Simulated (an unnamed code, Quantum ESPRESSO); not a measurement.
## CeS: vibrational entropy S against temperature, fitted and tested on a withheld row

System: CeS, 1 Ce and 1 S in the cell, space group Fm-3m. Cell as run: a = 4.097, b = 4.097, c = 4.097 Å, angles 60.0, 60.0, 60.0°, 2 atoms.

Method: DFT PBEsol, scalar-relativistic, plane waves, PseudoDojo norm-conserving, 4f in core pseudopotentials (Quantum ESPRESSO 7.5). Settings shared by all rows: cutoff 40 Ry, 12×12×12 k-mesh, Marzari-Vanderbilt occupations, smearing width 0.02 Ry, 4×4×4 q-mesh, acoustic sum rule “crystal”, DOS mesh 13×13×13. The files freeze the 4f shell of Ce into the core, so its moment is left out. λ is 0.55 by Gaussian broadening on the dense mesh and 0.56 by the unnamed code's sums without a broadening; neither is converged in the meshes. These are harmonic frequencies at zero temperature: anharmonic shifts and linewidths and thermal expansion are left out. Spin-orbit coupling is left out, which can matter for the heavy elements here. The runs are without spin polarisation, although the cell has an odd electron count or an open d or f shell, so a magnetic state was not tested. The cutoff lies under the value recommended for these files.

Harmonic thermodynamic functions per atom, summed over the density of states scaled to three modes an atom; melting is ignored.

Computed values, one withheld:

```
temperature (K)  vibrational entropy S (J/mol-atom/K)
              0                                  0.00
             50                                  4.03
            100                                 11.87
            200                                 24.71
            300                                 33.78
            400                                 40.57
            500                                 45.96
            600                                 50.40
            700                                     ?
            800                                 57.48
            900                                 60.39
           1000                                 63.00
```

**Question.** Choose a law, fit it, and give the withheld vibrational entropy S (temperature = 700 K).

**Law.** At high temperature the harmonic entropy is S = 3R [ln(T/θ₀) + 1] + b/T², with kθ₀ the geometric mean of ħω, so S − 3R ln T is a straight line in 1/T² (3R = 24.943 J/(mol K), T in K). Only rows from 300 K up are used. In symbols, S − 3R ln T = c0 + c1 (10⁴/T²), with vibrational entropy S in J/mol-atom/K.

**Fit.** Least squares on 7 rows: the means are 0.0399084 for 10⁴/T² and -109.061 for S − 3R ln T; the sums about the means are Sxx = 0.00797109 and Sxy = 0.06406. So c1 = Sxy/Sxx = 8.0365 and c0 = -109.061 − c1 × 0.0399084 = -109.382.

| temperature (K) | 10⁴/T² | S − 3R ln T | computed | fit | computed − fit |
| --- | --- | --- | --- | --- | --- |
| 300 | 0.11111 | -108.4917 | 33.78 | 33.783 | -0.003 |
| 400 | 0.0625 | -108.8775 | 40.57 | 40.568 | 0.002 |
| 500 | 0.04 | -109.0535 | 45.96 | 45.953 | 0.007 |
| 600 | 0.027778 | -109.1612 | 50.40 | 50.402 | -0.002 |
| 800 | 0.015625 | -109.2569 | 57.48 | 57.481 | -0.001 |
| 900 | 0.012346 | -109.2849 | 60.39 | 60.392 | -0.002 |
| 1000 | 0.01 | -109.3029 | 63.00 | 63.001 | -0.001 |

The intercept is 3R (1 − ln θ₀), so θ₀ = exp(1 − c0/3R) = 218 K, or 152 cm⁻¹.

**Prediction.** At temperature = 700 K, 10⁴/T² = 0.020408, the fit gives S − 3R ln T = -109.2180, so the law predicts 54.188 J/mol-atom/K. The computed value is 54.19 J/mol-atom/K, within one unit of its last digit of the prediction. The row lies between fitted rows, so this is an interpolation.

Wall times in the study that this comes from, which may hold more runs than are used here (PBEsol, CeS, 2 atoms, k-mesh 12×12×12, cutoff 40 Ry, q-mesh 4×4×4), on shared hosts:

| program | run | hardware | wall time |
| --- | --- | --- | --- |
| Quantum ESPRESSO's ph.x | phonons by linear response | 4 MPI ranks of Arm Neoverse V1 | 42 min |
| Quantum ESPRESSO's matdyn.x | phonon density of states, Eliashberg function | 1 thread of Arm Neoverse V1 | 31 s |

Each time is that of one step. Some steps read the files of earlier runs, which need not all be listed here.

[Host names and launcher messages were left out of these logs when they were recorded.]

[Logs are printed without paths, hosts, clocks, repeated set-up lines and the standing remarks that a program may print on its own settings, such as how far it seeks lower states.]

[Hosts, paths, dates, database ids (printed as entryN), source tags and the programs' standing remarks are cut or masked in the printed files.]
